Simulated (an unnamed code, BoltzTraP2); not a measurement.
# BeSe: deformation potentials from strained cells

Aim: how do the band edges of BeSe move and split under small strains? The cell was relaxed beforehand at this level; its volume lies 0.7 % over that of the starting entry.

Method: DFT LDA, scalar-relativistic, plane waves, PAW, in the unnamed code.

The database entry behind the starting cell differs from later determinations by our own check (about 1.3 % short), so it need not match the best structure at ambient conditions.

### 1. Starting point

It takes space group F-43m (No. 216, cubic). Conventional cell: a = 5.081 Å, b = 5.081 Å, c = 5.081 Å, α = 90.00°, β = 90.00°, γ = 90.00°. Nearest to Be lie 4 Se at 2.20 Å. Se has 4 Be at 2.20 Å nearest. Farther neighbours and most contacts between anions are not listed.

Coordinates:

```cif
data_structure
_symmetry_space_group_name_H-M 'P 1'
_symmetry_Int_Tables_number 1
_cell_length_a 3.5931
_cell_length_b 3.5931
_cell_length_c 3.5931
_cell_angle_alpha 60.000
_cell_angle_beta 60.000
_cell_angle_gamma 60.000
_cell_volume 32.80
loop_
_atom_site_label
_atom_site_type_symbol
_atom_site_fract_x
_atom_site_fract_y
_atom_site_fract_z
_atom_site_occupancy
Be1 Be 0.00000 0.00000 0.00000 1
Se2 Se 0.75000 0.75000 0.75000 1
```

### 2. Tighter thresholds

The runs that follow take small differences, which need a base closer to rest than an ordinary relaxation gives.

Contents of input.yaml:

```yaml
crystal:
  lattice:
    - [0.0, 2.5407322963, 2.5407322963]
    - [2.5407322963, 0.0, 2.5407322963]
    - [2.5407322963, 2.5407322963, 0.0]
  atoms:
    - { symbol: Be, position: [0.0, 0.0, 0.0] }
    - { symbol: Se, position: [0.75, 0.75, 0.75] }
kpoints:
  mp_grid: { grid: [10, 10, 10] }
hamiltonian:
  xc: lda
scf:
  occupations: { method: fixed }
output:
  forces: true
  stress: true
  eigenvalues: true
relax:
  adjacent_minimum: "off"
  f_tol: 0.001
  max_steps: 60
  cell: { stress_tol: 0.01 }
```

On the command line:

```console
$ dft run input.yaml --threads 2 --pin off --max-ram 5120MiB --backend cpu --events-out ev --progress --plain --runs-dir out
```

Numbers of over 12 decimals in the logs are rounded to 6 here.

What it wrote:

```text
Engine: dft, aarch64-unknown-linux-gnu
Pseudopotentials: kind: paw
Pseudopotential: Be, paw, valence charge 2, recommended cutoff 420 eV (normal), Be.paw
Pseudopotential: Se, paw, valence charge 16, recommended cutoff 420 eV (normal), Se.paw
Functional definition: SPW92
  exchange = slater_x
  correlation = pw_c
Crystal: 2 atoms, lattice volume = 32.802 Å³
Basis set: ecut = 420 eV, 645 PW (Γ)
[...]
--- Relaxed structure (1 steps of the walk, 1 accepted, 1 SCFs on fresh bases) ---
  F+E_penalty+E_count = -5473.13645021 eV   max|allowed force component| = 1.900e-16 eV/Å   (the final SCF, on the basis selected at the relaxed cell)
  cell:  # Å, volume = 32.8025 Å³
    - [0.0, 2.5407322963, 2.5407322963]
    - [2.5407322963, 0.0, 2.5407322963]
    - [2.5407322963, 2.5407322963, 0.0]
  atoms:
    - { symbol: Be, position: [0.0, 0.0, 0.0] }
    - { symbol: Se, position: [0.750000, 0.750000, 0.750000] }
[key lines of the parts left out:]
SCF converged after 5 iterations
Free energy (F): -5473.136450 eV
Fermi energy:    7.216934 eV
P = ⅓ Tr σ = 0.0011 GPa (0.011 kbar)
```

Wall time 2.5 s (2 threads of Arm Neoverse V2, shared host); peak memory 0.3 GiB; 4.6 s of CPU time.

Little changed from the start: no atom moved by 0.005 Å and no cell edge by 0.1 %.

Numbers from this step:

| Item | Value |
| --- | --- |
| free energy | -5473.1365 eV |
| pressure | 0.001136 GPa |
| energy per atom | -2736.5682 eV |
| volume per atom | 16.40 Å³ |
| VBM k | 0, 0, 0 |
| CBM k | 0, -0.5, -0.5 |
| gap on the ground-state mesh | 2.402 eV |
| direct gap on the ground-state mesh | 4.434 eV |

### 3. Curvature at the band edges

Central differences along 13 directions give the curvature at each extremum. Two step lengths are used, which the caption names.

input.yaml, the sections that differ from step 2:

```yaml
scf:
  occupations: { method: gaussian, width: 0.01 }
  n_extra_bands: 8
output:
  eigenvalues: true
  eigenstates:
    kpoints:
      - [0.0, -0.5, -0.5]
      - [0.0, -0.496765039, -0.496765039]
      - [0.003234961, -0.5, -0.496765039]
      - [0.003234961, -0.496765039, -0.5]
      - [0.002287463, -0.497712537, -0.495425075]
      - [-0.002287463, -0.497712537, -0.5]
      - [0.002287463, -0.495425075, -0.497712537]
      - [-0.002287463, -0.5, -0.497712537]
      [... 98 more points cut here ...]
checkpoint:
  read: start.run
  write: ck
  compress: false
  write_wavefunctions: false
  write_every: 100000
# crystal, kpoints, hamiltonian: as in step 2
# relax: removed
```

What it wrote:

```text
[...]
Crystal: 2 atoms, lattice volume = 32.802 Å³
Basis set: ecut = 420 eV, 645 PW (Γ)
Bands: 17, of which v1, the nominal top of the filled ones, is band 9 counted from 1 (8 counted from 0)
Symmetry: 24 space group operations
[...]
k-points: 47 of 1000 (time reversal used)
[...]
--- Band table (eV; the first three rows and the last of 47) ---
  k-point 0: bands = [... 5 lower, -6.8630, 7.2169, 7.2169, 7.2169, 11.6514, 12.1687, 12.1687, 12.1687, ... 4 higher]
  k-point 1: bands = [... 5 lower, -6.7593, 6.2584, 7.0663, 7.0663, 11.7767, 12.4158, 12.4158, 13.0276, ... 4 higher]
  k-point 2: bands = [... 5 lower, -6.4652, 4.5230, 6.7310, 6.7310, 11.7455, 12.9101, 12.9101, 14.8174, ... 4 higher]
  k-point 46: bands = [... 5 lower, -4.9188, 2.5409, 3.3873, 3.7732, 12.4346, 13.7646, 15.2929, 16.2494, ... 4 higher]
[key lines of the parts left out:]
SCF converged after 2 iterations
Free energy (F): -5473.136450 eV
Fermi energy:    8.417992 eV
```

The job ended after 2.8 s (2 threads; peak memory 0.29 GiB; 5.3 s of CPU time).

Numbers from this step:

* gap: 2.402 eV
* least direct gap at the extrema: 4.434 eV

Principal masses from central differences at 0.008 and 0.03 1/Å; none where several bands meet, where no mass tensor could be fitted or where the gap at the point is too small for a parabola. Band extrema:

```
      band  point  k1    k2    k3  valleys in the zone  degeneracy  E - E_VBM (eV)  direct gap there (eV)  m1 (m_e)  m2 (m_e)  m3 (m_e)  DOS mass of one valley (m_e)  conductivity mass (m_e)  non-parabolicity (1/eV)
conduction      X   0  -0.5  -0.5                    3           1           2.402                  5.199     0.258     0.258     0.833                         0.381                    0.335                        -
   valence      Γ   0     0     0                    1           3               0                  4.434         -         -         -                             -                        -                        -
```

The refined gap is 2.402 eV, within a few meV of the value on the ground-state mesh. The valence top is threefold here, which spin–orbit coupling would split.

### 4. Strained cell: uniform, +0.5 %

Uniform scaling of the cell gives the volume potentials and the stiffness against it.

The cell differs from the one that the last finished run ended in (a 3.593 → 3.611 Å, b 3.593 → 3.611 Å, c 3.593 → 3.611 Å).

Contents of input.yaml:

```yaml
crystal:
  lattice:
    - [0.0, 2.5534359578, 2.5534359578]
    - [2.5534359578, 0.0, 2.5534359578]
    - [2.5534359578, 2.5534359578, 0.0]
  atoms:
    - { symbol: Be, position: [0.0, 0.0, 0.0] }
    - { symbol: Se, position: [0.75, 0.75, 0.75] }
kpoints:
  mp_grid: { grid: [8, 8, 8] }
hamiltonian:
  xc: lda
scf:
  occupations: { method: gaussian, width: 0.01 }
  n_extra_bands: 8
output:
  forces: true
  stress: true
  eigenvalues: true
  eigenstates:
    kpoints: [[0.0, 0.5, 0.5], [0.5, 0.0, 0.5], [0.5, 0.5, 0.0], [0.0, 0.0, 0.0]]
  write_potential: true
  volumetric_format: npy
```

What it wrote:

```text
[...]
Crystal: 2 atoms, lattice volume = 33.297 Å³
Basis set: ecut = 420 eV, 645 PW (Γ)
Bands: 17, of which v1, the nominal top of the filled ones, is band 9 counted from 1 (8 counted from 0)
Symmetry: 24 space group operations
[...]
k-points: 29 of 512 (time reversal used)
[...]
k-point 0: bands = [... 5 lower, -6.9637, 7.0166, 7.0166, 7.0166, 11.3389, 11.9710, 11.9710, 11.9710, ... 4 higher]
  k-point 1: bands = [... 5 lower, -6.8064, 5.6626, 6.7970, 6.7970, 11.5239, 12.3297, 12.3297, 13.1737, ... 4 higher]
  k-point 2: bands = [... 5 lower, -6.3779, 3.5212, 6.3688, 6.3688, 11.4637, 12.8842, 12.8842, 15.3644, ... 4 higher]
  k-point 28: bands = [... 5 lower, -5.0703, 2.5634, 3.0644, 3.5899, 13.0695, 14.0916, 14.2871, 15.1694, ... 4 higher]
[key lines of the parts left out:]
SCF converged after 6 iterations
Free energy (F): -5473.134179 eV
Fermi energy:    8.233653 eV
P = ⅓ Tr σ = -1.2150 GPa (-12.150 kbar)
```

Elapsed: 1.2 s, on 2 threads; peak memory 0.28 GiB.

From the run's Fermi level; bands 1 to 9 are filled. Levels at the listed points:

```
 k1   k2   k3  band 7 (eV)  band 8 (eV)  band 9 (eV)  band 10 (eV)  band 11 (eV)  band 12 (eV)
  0  0.5  0.5       -6.389       -3.959       -3.959         1.217         2.937         10.54
0.5    0  0.5       -6.389       -3.959       -3.959         1.217         2.937         10.54
0.5  0.5    0       -6.389       -3.959       -3.959         1.217         2.937         10.54
  0    0    0       -1.217       -1.217       -1.217         3.105         3.737         3.737
```

The pressure is -1.21 GPa.

The run ends at a pressure of -1.21 GPa.

### 5. Strained cell: uniform, -0.5 %

The same strain reversed: the difference of the two runs gives the linear term.

The cell differs from the one that the last finished run ended in (a 3.611 → 3.575 Å, b 3.611 → 3.575 Å, c 3.611 → 3.575 Å).

input.yaml, as its differences from that of step 4:

```diff
@@ -2,5 +2,5 @@
   lattice:
-    - [0.0, 2.5534359578, 2.5534359578]
-    - [2.5534359578, 0.0, 2.5534359578]
-    - [2.5534359578, 2.5534359578, 0.0]
+    - [0.0, 2.5280286348, 2.5280286348]
+    - [2.5280286348, 0.0, 2.5280286348]
+    - [2.5280286348, 2.5280286348, 0.0]
   atoms:
```

What it wrote:

```text
[...]
Crystal: 2 atoms, lattice volume = 32.313 Å³
Basis set: ecut = 420 eV, 609 PW (Γ)
Bands: 17, of which v1, the nominal top of the filled ones, is band 9 counted from 1 (8 counted from 0)
Symmetry: 24 space group operations
[...]
k-points: 29 of 512 (time reversal used)
[...]
k-point 0: bands = [... 5 lower, -6.7601, 7.4220, 7.4220, 7.4220, 11.9705, 12.3700, 12.3700, 12.3700, ... 4 higher]
  k-point 1: bands = [... 5 lower, -6.5958, 6.0303, 7.1911, 7.1911, 12.0331, 12.7436, 12.7436, 13.7375, ... 4 higher]
  k-point 2: bands = [... 5 lower, -6.1460, 3.8206, 6.7442, 6.7442, 11.9664, 13.3123, 13.3123, 15.9738, ... 4 higher]
  k-point 28: bands = [... 5 lower, -4.7558, 2.8451, 3.3059, 3.8463, 13.5083, 14.6030, 14.6952, 15.7487, ... 4 higher]
[key lines of the parts left out:]
SCF converged after 6 iterations
Free energy (F): -5473.134090 eV
Fermi energy:    8.606298 eV
P = ⅓ Tr σ = 1.3051 GPa (13.051 kbar)
```

It took 1.1 s on 2 threads; peak memory 0.28 GiB.

From the run's Fermi level; bands 1 to 9 are filled. Levels at the listed points:

```
 k1   k2   k3  band 7 (eV)  band 8 (eV)  band 9 (eV)  band 10 (eV)  band 11 (eV)  band 12 (eV)
  0  0.5  0.5       -6.517       -4.038       -4.038         1.184         2.953         10.82
0.5    0  0.5       -6.517       -4.038       -4.038         1.184         2.953         10.82
0.5  0.5    0       -6.517       -4.038       -4.038         1.184         2.953         10.82
  0    0    0       -1.184       -1.184       -1.184         3.364         3.764         3.764
```

The pressure is 1.31 GPa.

The run ends at a pressure of 1.31 GPa.

### 6. Strained cell: along z, +0.5 %

A stretch along z lowers the symmetry: it can split degenerate edges and shift valleys on the z axis against those on x and y.

The cell differs from the one that the last finished run ended in (a 3.575 → 3.602 Å, b 3.575 → 3.602 Å, c 3.575 → 3.593 Å).

input.yaml, as its differences from that of step 5:

```diff
@@ -2,5 +2,5 @@
   lattice:
-    - [0.0, 2.5280286348, 2.5280286348]
-    - [2.5280286348, 0.0, 2.5280286348]
-    - [2.5280286348, 2.5280286348, 0.0]
+    - [0.0, 2.5407322963, 2.5534359578]
+    - [2.5407322963, 0.0, 2.5534359578]
+    - [2.5407322963, 2.5407322963, 0.0]
   atoms:
```

What it wrote:

```text
[...]
Crystal: 2 atoms, lattice volume = 32.966 Å³
Basis set: ecut = 420 eV, 645 PW (Γ)
Bands: 17, of which v1, the nominal top of the filled ones, is band 9 counted from 1 (8 counted from 0)
Symmetry: 8 space group operations
[...]
k-points: 59 of 512 (time reversal used)
[...]
k-point 0: bands = [... 5 lower, -6.8964, 7.1313, 7.1594, 7.1594, 11.5467, 12.0995, 12.0995, 12.1094, ... 4 higher]
  k-point 1: bands = [... 5 lower, -6.7369, 5.7836, 6.9148, 6.9388, 11.6929, 12.4639, 12.4687, 13.3581, ... 4 higher]
  k-point 2: bands = [... 5 lower, -6.3013, 3.6198, 6.4751, 6.5097, 11.6291, 13.0196, 13.0317, 15.5654, ... 4 higher]
  k-point 58: bands = [... 5 lower, -5.0201, 1.9030, 4.3972, 4.3972, 9.5867, 11.3310, 18.9804, 18.9804, ... 4 higher]
[key lines of the parts left out:]
SCF converged after 6 iterations
Free energy (F): -5473.135720 eV
Fermi energy:    8.355144 eV
P = ⅓ Tr σ = -0.4097 GPa (-4.097 kbar)
```

Wall time 2 s (2 threads); peak memory 0.3 GiB; 3.8 s of CPU time.

From the run's Fermi level; bands 1 to 9 are filled. Levels at the listed points:

```csv
k1,k2,k3,band 7 (eV),band 8 (eV),band 9 (eV),band 10 (eV),band 11 (eV),band 12 (eV)
0,0.5,0.5,-6.419,-4.001,-3.993,1.196,2.928,10.63
0.5,0,0.5,-6.419,-4.001,-3.993,1.196,2.928,10.63
0.5,0.5,0,-6.452,-3.958,-3.958,1.232,2.976,10.63
0,0,0,-1.224,-1.196,-1.196,3.192,3.744,3.744
```

At this level the gap is 2.39 eV on the k-mesh of the self-consistent run, which can miss the band edges.

### 7. Strained cell: along z, -0.5 %

The opposite sign, so that central differences cancel the even orders.

The cell differs from the one that the last finished run ended in (a 3.602 → 3.584 Å, b 3.602 → 3.584 Å, γ 59.8 → 60.2°).

input.yaml, as its differences from that of step 6:

```diff
@@ -2,4 +2,4 @@
   lattice:
-    - [0.0, 2.5407322963, 2.5534359578]
-    - [2.5407322963, 0.0, 2.5534359578]
+    - [0.0, 2.5407322963, 2.5280286348]
+    - [2.5407322963, 0.0, 2.5280286348]
     - [2.5407322963, 2.5407322963, 0.0]
```

What it wrote:

```text
[...]
Crystal: 2 atoms, lattice volume = 32.638 Å³
Basis set: ecut = 420 eV, 629 PW (Γ)
Bands: 17, of which v1, the nominal top of the filled ones, is band 9 counted from 1 (8 counted from 0)
Symmetry: 8 space group operations
[...]
k-points: 59 of 512 (time reversal used)
[...]
k-point 0: bands = [... 5 lower, -6.8286, 7.2758, 7.2758, 7.3038, 11.7573, 12.2291, 12.2392, 12.2392, ... 4 higher]
  k-point 1: bands = [... 5 lower, -6.6666, 5.9062, 7.0460, 7.0703, 11.8626, 12.6019, 12.6068, 13.5460, ... 4 higher]
  k-point 2: bands = [... 5 lower, -6.2240, 3.7196, 6.6001, 6.6349, 11.7966, 13.1618, 13.1749, 15.7686, ... 4 higher]
  k-point 58: bands = [... 5 lower, -4.8889, 2.0290, 4.4429, 4.4429, 9.6519, 11.3958, 19.2066, 19.2066, ... 4 higher]
[key lines of the parts left out:]
SCF converged after 6 iterations
Free energy (F): -5473.135698 eV
Fermi energy:    8.477868 eV
P = ⅓ Tr σ = 0.4299 GPa (4.299 kbar)
```

The job ended after 2 s (2 threads; peak memory 0.3 GiB; 3.7 s of CPU time).

From the run's Fermi level; bands 1 to 9 are filled. Levels at the listed points:

| k1 | k2 | k3 | band 7 (eV) | band 8 (eV) | band 9 (eV) | band 10 (eV) | band 11 (eV) | band 12 (eV) |
| --- | --- | --- | --- | --- | --- | --- | --- | --- |
| 0 | 0.5 | 0.5 | -6.482 | -4 | -3.991 | 1.21 | 2.967 | 10.72 |
| 0.5 | 0 | 0.5 | -6.482 | -4 | -3.991 | 1.21 | 2.967 | 10.72 |
| 0.5 | 0.5 | 0 | -6.449 | -4.035 | -4.035 | 1.174 | 2.918 | 10.73 |
| 0 | 0 | 0 | -1.202 | -1.202 | -1.174 | 3.279 | 3.751 | 3.761 |

The run ends at a pressure of 0.43 GPa.

### 8. Strained cell: shear along [111], +0.5 %

A shear along [111] gives the trigonal potential and C44. The ions follow it, since the sublattices can shift against each other.

The cell differs from the one that the last finished run ended in (a 3.584 → 3.611 Å, b 3.584 → 3.611 Å, c 3.593 → 3.611 Å, α 59.9 → 59.3°, β 59.9 → 59.3°, γ 60.2 → 59.3°).

input.yaml, the sections that differ from step 7:

```yaml
crystal:
  lattice:
    - [0.025407323, 2.5534359578, 2.5534359578]
    - [2.5534359578, 0.025407323, 2.5534359578]
    - [2.5534359578, 2.5534359578, 0.025407323]
  atoms:
    - { symbol: Be, position: [0.0, 0.0, 0.0] }
    - { symbol: Se, position: [0.75, 0.75, 0.75] }
relax:
  adjacent_minimum: "off"
  f_tol: 0.002
  max_steps: 30
# kpoints, hamiltonian, scf, output: as in step 7
```

What it wrote:

```text
[...]
k-point 64: bands = [... 5 lower, -5.4931, 1.2475, 6.1684, 6.1684, 11.7260, 13.2141, 13.2141, 17.1909, ... 4 higher]
--- Relaxed structure (3 steps of the walk, 3 accepted, 0 SCFs on fresh bases) ---
  F+E_penalty+E_count = -5473.13389048 eV   max|allowed force component| = 2.600e-4 eV/Å
  atoms:
    - { symbol: Be, position: [-0.000587272, -0.000587272, -0.000587272] }
    - { symbol: Se, position: [0.750587, 0.750587, 0.750587] }
[key lines of the parts left out:]
SCF converged after 4 iterations
Free energy (F): -5473.133890 eV
Fermi energy:    8.438986 eV
P = ⅓ Tr σ = 0.0194 GPa (0.194 kbar)
```

Elapsed: 5 s, on 2 threads; peak memory 0.32 GiB; 9.5 s of CPU time.

(Continued in part 2 of 2.)

[Launcher and loader lines and one remark on files are left out of these logs.]

[Logs are printed without paths, hosts, clocks, repeated set-up lines and the standing remarks that a program may print on its own settings, such as how far it seeks lower states.]

[Hosts, paths, dates, database ids (printed as entryN), source tags and the programs' standing remarks are cut or masked in the printed files.]
